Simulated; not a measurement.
# Bands by layer and vacuum level of the (110) face of In (6-atom slab)

How far below the vacuum do the levels of the (110) face of In (6-atom slab) lie, and where along the normal do they sit?

Main program and level: unnamed code; DFT, PBE, plane-wave PAW, default files, scalar-relativistic, in the first sound run; inputs show where later runs differ.

## (1) The starting structure

It takes space group I4/mmm (No. 139, tetragonal). The conventional cell has a = 3.251 Å, b = 3.251 Å, c = 4.947 Å, α = 90.00°, β = 90.00°, γ = 90.00°. In has 12 In at 3.25 to 3.38 Å nearest.

## (2) The crystal that the slab is cut from

The crystal itself, as given and without relaxation, is the reference for what the surface changes.

input.yaml reads:

```yaml
crystal:
  lattice:
    - [-1.62547, 1.62547, 2.4737]
    - [1.62547, -1.62547, 2.4737]
    - [1.62547, 1.62547, -2.4737]
  atoms:
    - { symbol: In, position: [0.0, 0.0, 0.0] }
kpoints:
  mp_grid: { grid: [18, 18, 18] }
scf:
  occupations: { method: fermi_dirac, width: 0.05 }
  n_extra_bands: 12
hamiltonian:
  xc: pbe
  pseudopotentials: { kind: paw }
output:
  forces: true
  stress: true
  efg: { contact_densities: true }
  dos:
    projected: true
    de: 0.05
    e_range: [-30, 12]
    nscf_kmesh: { grid: [24, 24, 24] }
```

Started as:

```console
$ dft run input.yaml --threads 2 --pin off --max-ram 6144MiB --backend cpu --events-out ev --progress --plain --runs-dir out
```

Numbers of over 12 decimals in the logs are rounded to 6 here.

What it wrote:

```text
scf.n_extra_bands = 12 over 7 filled bands (N_el = 13.0): the run solves 19 bands
In: output.efg is read without spin–orbit coupling, which moves field gradients at and beside such atoms by some per cent and up to a factor of two; PAW files take it under magnetization.noncollinear and magnetization.spin_orbit
Engine: dft, aarch64-unknown-linux-gnu
Pseudopotentials: kind: paw
Pseudopotential: In, paw, valence charge 13, recommended cutoff 420 eV (normal), In.paw
Functional definition: PBE
  parameter kappa = 0.804
  parameter beta = 0.066725
  exchange = pbe_x(kappa = kappa, mu = beta*pi^2/3)
  correlation = pbe_c(beta = beta)
Crystal: 1 atoms, lattice volume = 26.144 Å³
Basis set: ecut = 420 eV, 533 PW (Γ), exchange–correlation on 48×48×48 points (8 copies of the dense FFT grid, shifted against one another)
Bands: 19, of which v1, the nominal top of the filled ones, is band 7 counted from 1 (6 counted from 0)
Symmetry: 16 space group operations
Space group: I4/mmm (ITA 139), of the structure as read, at distance tolerance 3.0e-5 Å
k-points: 480 of 5832
Non-local potential: In, projectors of the file, l = 0: 2, l = 1: 2, l = 2: 2, l = 3: 2
PAW form: soft (Blöchl's): semilocal exchange-correlation on the pseudo side does not see the compensation charge
PAW one-centre angular grid: In, 590 points (default); XC on 64 Gauss nodes
Initial density: superposition of atomic densities (neutral atoms: chi_scale 0, normalization atom), corrected by the library's trained network
Initial wavefunctions: pseudopotential atomic-orbital guess
Functional: x = pbe(κ = 0.804, μ = 0.219515), c = pbe(β = 0.066725)
SCF iter   1: F=—  HF=-5597.838641 eV  |F-HF|=—  |Δ(HF+E_count)|=         —  Δρ=9.23e-4  dr2=1.86e-4  ethr=1.77e-3  ⟨swp⟩=5.2  Hψ=46198  notcnv=0  defer=1073
preconditioner: auto → none  [metal: Δε(μ)=0.010 eV  Ē_g=28.910 eV  σ=0.050 eV  W_gap=0.05  n_scr=8 (ndim 8)  ℏωp=26.2 eV  f_vac=0.000  D(μ)=0.52/eV (n_scr^D=0)  sad-step TF]
SCF iter   2: F=—  HF=-5597.838361 eV  |F-HF|=—  |Δ(HF+E_count)|=   2.81e-4  Δρ=6.12e-4  dr2=9.14e-5  ethr=1.43e-6  ⟨swp⟩=2.3  Hψ=15593  notcnv=0  defer=1890
SCF iter   3: F=—  HF=-5597.838380 eV  |F-HF|=—  |Δ(HF+E_count)|=   1.89e-5  Δρ=1.79e-4  dr2=5.88e-6  ethr=7.03e-7  ⟨swp⟩=2.5  Hψ=9504  notcnv=0  defer=1890
SCF iter   4: F=—  HF=-5597.838374 eV  |F-HF|=—  |Δ(HF+E_count)|=   5.30e-6  Δρ=4.80e-5  dr2=5.49e-7  ethr=4.52e-8  ⟨swp⟩=2.0  Hψ=8611  notcnv=0  defer=1890
SCF iter   5: F=—  HF=-5597.838374 eV  |F-HF|=—  |Δ(HF+E_count)|=   4.18e-7  Δρ=2.82e-5  dr2=9.79e-8  ethr=4.22e-9  ⟨swp⟩=2.0  Hψ=9304  notcnv=0  defer=1890
SCF iter   6: F=-5597.838374 eV  HF=-5597.838374 eV  |F-HF|=5.48e-8  |Δ(HF+E_count)|=   1.55e-7  Δρ=1.20e-5  dr2=2.00e-8  ethr=7.53e-10  ⟨swp⟩=8.9  Hψ=39185  notcnv=0
SCF 1 converged in 6 iterations: F = -5597.838374 eV  dr2 = 2.00e-8
  greatest PAW one-centre occupation: 0.981 electrons in one spin orbital (limit 2), on the In atom at site 0 (counted from 0), in its partial waves of l = 2
NSCF: frozen V_eff on 1063 k-points
SCF converged after 6 iterations
Free energy (F): -5597.838374 eV
Harris-Foulkes:  -5597.838374 eV  (|F-HF|=5.48e-8)
Internal energy: -5597.834187 eV  (E = F + TS)
E sigma→0 (E₀):  -5597.836280 eV
Entropy (-TS):   -0.004187 eV (-4.187 meV/atom)
Fermi energy:    10.269077 eV
--- Per-component energies (eV) ---
  E_band       = -23.282059
  E_kinetic    = 241.438657
  E_local      = -1074.576632  (includes V_loc(G=0)·N_el)
  E_nonlocal   = 366.071956
  E_hartree    = 421.397284
  E_xc         = -216.066506
  E_vxc        = -100.073434  (∫ρ·V_xc dr)
  E_paw        = -4152.131825  (= ΣΔE_a)
  E_vpaw       = -298.942005  (= ΣTr[D̂ρ^β])
  E_aug_tail   = 0.000025  (compensation charges beyond the density's cutoff)
  E_ewald      = -1183.967147
  E_smearing   = -0.004187  (= −TS)
  E_closure    = -0.000000  (closes the sum)
  Σ components = -5597.838374   (vs F -5597.838374, Δ=0.00e0)
--- Forces (eV/Å), atoms counted from 1 ---
  atom   1  In    -0.00000000    -0.00000000     0.00000000
  max |Σ_I F_I| component: 3.70e-32 eV/Å
--- Stress (GPa, compression-positive) ---
        1.980664      -0.000000      -0.000000
       -0.000000       1.980664       0.000000
       -0.000000       0.000000       2.068599
  P = ⅓ Tr σ = 2.0100 GPa (20.100 kbar)
--- PAW observables at the nuclei: V_zz in 10²¹ V/m², potentials from the cell's mean, atoms counted from 1 ---
  atom   1  In V_zz =    +2.126731   η = 0.0000   by run symmetry: allowed
            electrostatic potential = -7940.394883 V   contact ρ = 1133079.225188 e/Å³
--- Band table (eV; the first three rows and the last of 480) ---
  k-point 0: bands = [... 3 lower, -4.2541, -4.1494, 0.7193, 20.8165, 20.8165, 20.9895, 21.8366, 24.2129, ... 8 higher]
  k-point 1: bands = [... 3 lower, -4.2505, -4.1551, 0.8137, 20.1864, 20.3659, 20.4564, 21.3838, 24.9373, ... 8 higher]
  k-point 2: bands = [... 3 lower, -4.2437, -4.1691, 1.0984, 18.9932, 19.1968, 19.6383, 20.5743, 24.7420, ... 8 higher]
  k-point 479: bands = [... 3 lower, -4.0155, -4.0155, 7.3436, 7.5945, 15.0033, 15.0033, 18.4535, 18.4667, ... 8 higher]
```

It took 16 s on 2 threads of Arm Neoverse V1, shared host; peak memory 0.5 GiB; 30 s of CPU time.

This step gave:

| Property | Result |
| --- | --- |
| free energy | -5597.8384 eV |
| energy at zero smearing | -5597.8363 eV |
| smearing term TS | 0.004187 eV |
| Fermi energy | 10.27 eV |
| symmetry operations | 16 |
| pressure | 2.010 GPa |
| zero of energy | Fermi level |
| share of occupied states in no projected shell | 0.0014 of the occupied states in the window |
| DOS at the Fermi level | 0.4098 states/eV/cell |

Maxima picked by a test of local sharpness, so broad peaks and shoulders can be missing; peaks within 0.45 eV of a curve's cut are left out. Valence peaks, by row:

```
photon energy (eV)  binding energy (eV)  height (% of the maximum within 13 eV)  main shell  its share (%)
              21.2                 0.85                                     100       In 5p          99.84
                60                14.55                                   49375       In 4d            100
                60                 4.25                                   34.45       In 5s          47.99
                60                  0.8                                    25.1       In 4d          45.34
              1487                14.55                                   23922       In 4d          99.95
              1487                 4.25                                     100       In 5s          70.53
              1487                  2.9                                   85.88       In 5s          68.06
              1487                 0.75                                   92.48       In 5p          52.23
              5950                14.55                                    4227       In 4d          99.76
              5950                 4.25                                     100       In 5s          83.63
              5950                 2.95                                   85.93       In 5s          81.01
              5950                  0.7                                   80.25       In 5s          57.91
```

The spectra weight each projected shell by its atomic cross section (Dirac–Hartree–Slater) and angular factor, for linear light with the analyser at 0° from the polarisation. Broadening, on top of any smearing of the DOS itself: a Gaussian of 0.35 eV and a Lorentzian of 0.05 eV plus 0 times the binding energy (full widths), Fermi edge at 20 K. Curves are cut 10 eV under the photon energy, above any shell that the free atom's threshold puts out of reach, or at the lower edge of the window: 11.2 eV at 21.2 eV, 16.4 eV at 60 eV, 16.4 eV at 1486.7 eV and 16.4 eV at 5950 eV. Dipole terms alone, which is rough above 3 keV; no background, satellites or final-state effects.

Share of each shell in the spectrum's area (%), by photon energy:

```
shell  21.2 eV  60 eV  1486.7 eV  5950 eV
In 5s      0.4    0.3        2.6     14.9
In 5p     99.6    0.1        1.5      4.8
In 4d      0.0   99.6       95.9     80.3
```

Cross sections used, in Mb an electron:

```
shell  21.2 eV  60 eV  1486.7 eV  5950 eV
In 5s   0.0079  0.042     5.0e-4   3.6e-5
In 5p     0.37  0.018     2.4e-4   1.1e-5
In 4d        -    3.0     0.0031   4.1e-5
```

At the Fermi level the DOS is 0.41 states/eV a cell, and on the broadened curves In 5p holds 65 % of the total there.

## (3) Relaxing the atoms

System of this step: In. The cell holds 6 atoms: 6 In. Cell: a = 3.377 Å, b = 4.598 Å, c = 25.494 Å, α = 90.0°, β = 90.0°, γ = 132.9°. It derives from In. How the cell was made: stoichiometric; both faces alike. Regions: L1, 1 atom (1 In); L2, 1 atom (1 In); L3, 1 atom (1 In); mid, 1 atom (1 In); rest, 2 atoms (2 In). Vacuum lies along c.

The cut or typed positions aren't at rest, and spectra shift with geometry, so the relaxation comes first. 2 atoms are held to stand for the bulk.

input.yaml reads:

```yaml
crystal:
  lattice:
    - [3.376906444, 0.0, 0.0]
    - [-3.1296723965, 3.3678438885, 0.0]
    - [0.0, 0.0, 25.4938085962]
  atoms:
    - { symbol: In, position: [1.0, 1.0, 0.725423529] }
    - { symbol: In, position: [1.0, 0.5, 0.635254117] }
    - { symbol: In, position: [1.0, 1.0, 0.545084706] }
    - { symbol: In, position: [1.0, 0.5, 0.454915294] }
    - { symbol: In, position: [1.0, 1.0, 0.364745883] }
    - { symbol: In, position: [1.0, 0.5, 0.274576471] }
kpoints:
  mp_grid: { grid: [12, 12, 1] }
scf:
  occupations: { method: fermi_dirac, width: 0.05 }
  n_extra_bands: 8
hamiltonian:
  xc: pbe
  pseudopotentials: { kind: paw }
output:
  forces: true
  write_potential: true
  volumetric_format: []
relax:
  f_tol: 0.03
  max_steps: 45
  constraints: [{ sites: [2, 3] }]
```

What it wrote:

```text
[...]
Crystal: 6 atoms, lattice volume = 289.938 Å³
Basis set: ecut = 420 eV, 5679 PW (Γ), exchange–correlation on 48×64×360 points (8 copies of the dense FFT grid, shifted against one another)
Bands: 47, of which v1, the nominal top of the filled ones, is band 39 counted from 1 (38 counted from 0)
Symmetry: 8 space group operations
[...]
k-points: 43 of 144
[...]
SCF iter   1: F=—  HF=-33586.598252 eV  |F-HF|=—  |Δ(HF+E_count)|=         —  Δρ=1.53e-3  dr2=1.59e-1  ethr=1.77e-3  ⟨swp⟩=7.0  Hψ=7798  notcnv=0  defer=3
[...]
SCF iter   6: F=-33586.583087 eV  HF=-33586.583087 eV  |F-HF|=1.00e-7  |Δ(HF+E_count)|=   4.33e-7  Δρ=8.46e-6  dr2=2.84e-7  ethr=4.92e-9  ⟨swp⟩=8.9  Hψ=16582  notcnv=0
SCF 1 converged in 6 iterations: F = -33586.583087 eV  dr2 = 2.84e-7
[...]
relax step   1: F+E_penalty+E_count = -33586.58308739 eV  Δ(F+E_penalty+E_count) = +0.000e0 eV  max|allowed force component| = 1.347e-1 eV/Å  Δτ_max = 0.0000 Å  (6 SCF iters, dr2 threshold 2.25e-5 eV, accepted)
[...]
iter 1 solved again at ethr=4.84e-6 eV; its pass at ethr=3.10e-3 eV (dr2=3.78e-3 eV) is discarded
[...]
SCF iter   5: F=-33586.594635 eV  HF=-33586.594636 eV  |F-HF|=7.45e-7  |Δ(HF+E_count)|=   6.60e-7  Δρ=1.32e-5  dr2=9.75e-7  ethr=1.45e-9  ⟨swp⟩=9.0  Hψ=16585  notcnv=0
SCF 2 converged in 5 iterations: F = -33586.594635 eV  dr2 = 9.75e-7
relax step   2: F+E_penalty+E_count = -33586.59463521 eV  Δ(F+E_penalty+E_count) = -1.155e-2 eV  max|allowed force component| = 3.354e-2 eV/Å  Δτ_max = 0.0986 Å  (5 SCF iters, dr2 threshold 1.13e-6 eV, accepted)
SCF iter   1: F=—  HF=-33586.595097 eV  |F-HF|=—  |Δ(HF+E_count)|=         —  Δρ=1.74e-4  dr2=4.83e-4  ethr=4.18e-7  ⟨swp⟩=3.5  Hψ=5286  notcnv=0  defer=62
[...]
SCF iter   5: F=-33586.595082 eV  HF=-33586.595082 eV  |F-HF|=2.69e-8  |Δ(HF+E_count)|=   5.98e-8  Δρ=2.66e-6  dr2=3.39e-8  ethr=1.28e-10  ⟨swp⟩=9.8  Hψ=14390  notcnv=0
SCF 3 converged in 5 iterations: F = -33586.595082 eV  dr2 = 3.39e-8
relax step   3: F+E_penalty+E_count = -33586.59508162 eV  Δ(F+E_penalty+E_count) = -4.464e-4 eV  max|allowed force component| = 1.263e-3 eV/Å  Δτ_max = 0.0077 Å  (5 SCF iters, accepted)
NSCF: frozen V_eff on 43 k-points
the band table was solved once a step of the walk had ended and its energy, with any forces and stress, was formed, with the checks that follow a solve (9837 applications of the Hamiltonian). They found nothing against the state; the energy, forces and stress were not computed again (output.eigenvalues in the input reference)
WARN: The output density's exchange-correlation potential varies sharply where the density is thin. Do not read a vacuum level from v_tot or v_xc, or from such a field of the output density. On a cell that repeats whose density bears no net charge and no dipole along the vacuum's axis use v_es (v_loc + v_h of the components); under efield.dipole_correction with no amplitude use v_es + v_field, which holds any externa [...]
SCF converged after 5 iterations
Free energy (F): -33586.595082 eV
[...]
Internal energy: -33586.572731 eV  (E = F + TS)
E sigma→0 (E₀):  -33586.583906 eV
Entropy (-TS):   -0.022351 eV (-3.725 meV/atom)
Fermi energy:    3.770480 eV
[...]
--- Forces (eV/Å), atoms counted from 1 ---
  atom   1  In    -0.00000000     0.00000000     0.00126251
  atom   2  In     0.00000000     0.00000000    -0.00061613
  atom   3  In     0.00000000     0.00000000     0.15879963
  atom   4  In     0.00000000     0.00000000    -0.15879963
  atom   5  In     0.00000000     0.00000000     0.00061613
  atom   6  In    -0.00000000     0.00000000    -0.00126251
  max |Σ_I F_I| component: 9.76e-18 eV/Å
--- Band table (eV; the first three rows and the last of 43) ---
  k-point 0: bands = [... 35 lower, 0.4578, 2.3300, 4.4697, 6.2811, 7.4523, 7.6349, 7.6575, 8.0705, ... 4 higher]
  k-point 1: bands = [... 35 lower, 0.5389, 2.4394, 4.5025, 6.2471, 6.7904, 7.3335, 7.4910, 7.8748, ... 4 higher]
  k-point 2: bands = [... 35 lower, 0.7686, 2.7589, 4.2767, 5.2233, 5.5341, 6.1603, 6.8942, 7.3470, ... 4 higher]
  k-point 42: bands = [... 35 lower, 2.1609, 2.2451, 2.3257, 2.4002, 2.8213, 2.9779, 3.7318, 4.1679, ... 4 higher]
--- Relaxed structure (3 steps of the walk, 3 accepted, 0 SCFs on fresh bases) ---
  F+E_penalty+E_count = -33586.59508162 eV   max|allowed force component| = 1.263e-3 eV/Å
  atoms:
    - { symbol: In, position: [1.0, 1.0, 0.729591] }
    - { symbol: In, position: [1.0, 0.500000, 0.636469] }
    - { symbol: In, position: [1.0, 1.0, 0.545085] }
    - { symbol: In, position: [1.0, 0.500000, 0.454915] }
    - { symbol: In, position: [1.0, 1.0, 0.363531] }
    - { symbol: In, position: [1.0, 0.500000, 0.270409] }
```

Run time: 44 s. Hardware: 2 threads; peak memory 0.8 GiB.

Relaxation path:

```
step  energy less that of the first step (eV)  largest force component (eV/Å)
   1                                   0.0000                          0.1347
   2                                  -0.0115                          0.0335
   3                                  -0.0120                          0.0013
```

The run keeps the 8 symmetry operations that it works with, so distortions that break them were not tested.

The atoms that moved most (Å):

```
atom     dx     dy      dz  length
 In6  0.000  0.000  -0.106   0.106
 In1  0.000  0.000   0.106   0.106
 In5  0.000  0.000  -0.031   0.031
 In2  0.000  0.000   0.031   0.031
```

The relaxed structure:

```xyz
6
Lattice="3.3769 0.0000 0.0000 -3.1297 3.3678 0.0000 0.0000 0.0000 25.4938" Properties=species:S:1:pos:R:3
In    0.2472    3.3678   18.6001
In    1.8121    1.6839   16.2260
In    0.2472    3.3678   13.8963
In    1.8121    1.6839   11.5975
In    0.2472    3.3678    9.2678
In    1.8121    1.6839    6.8938
```

Numbers from this step:

| Quantity | Value |
| --- | --- |
| free energy | -33586.5951 eV |
| energy at zero smearing | -33586.5839 eV |
| smearing term TS | 0.02235 eV |
| Fermi energy | 3.770 eV |
| symmetry operations | 8 |
| work function, upper face | 3.892 eV |
| work function, lower face | 3.892 eV |

The relaxation ends 2.0 meV an atom lower, with a largest force component of 0.0013 eV/Å on the free atoms.

[end of part 1 of 4]

[Logs are printed without paths, hosts, clocks, repeated set-up lines and the standing remarks that a program may print on its own settings, such as how far it seeks lower states.]

[Hosts, paths, dates, database ids (printed as entryN), source tags and the programs' standing remarks are cut or masked in the printed files.]

[Maps of the electrostatic potential energy from the program leave out the sawtooth potential of an applied field or a dipole correction, so their vacuum need not be flat; work functions include it.]
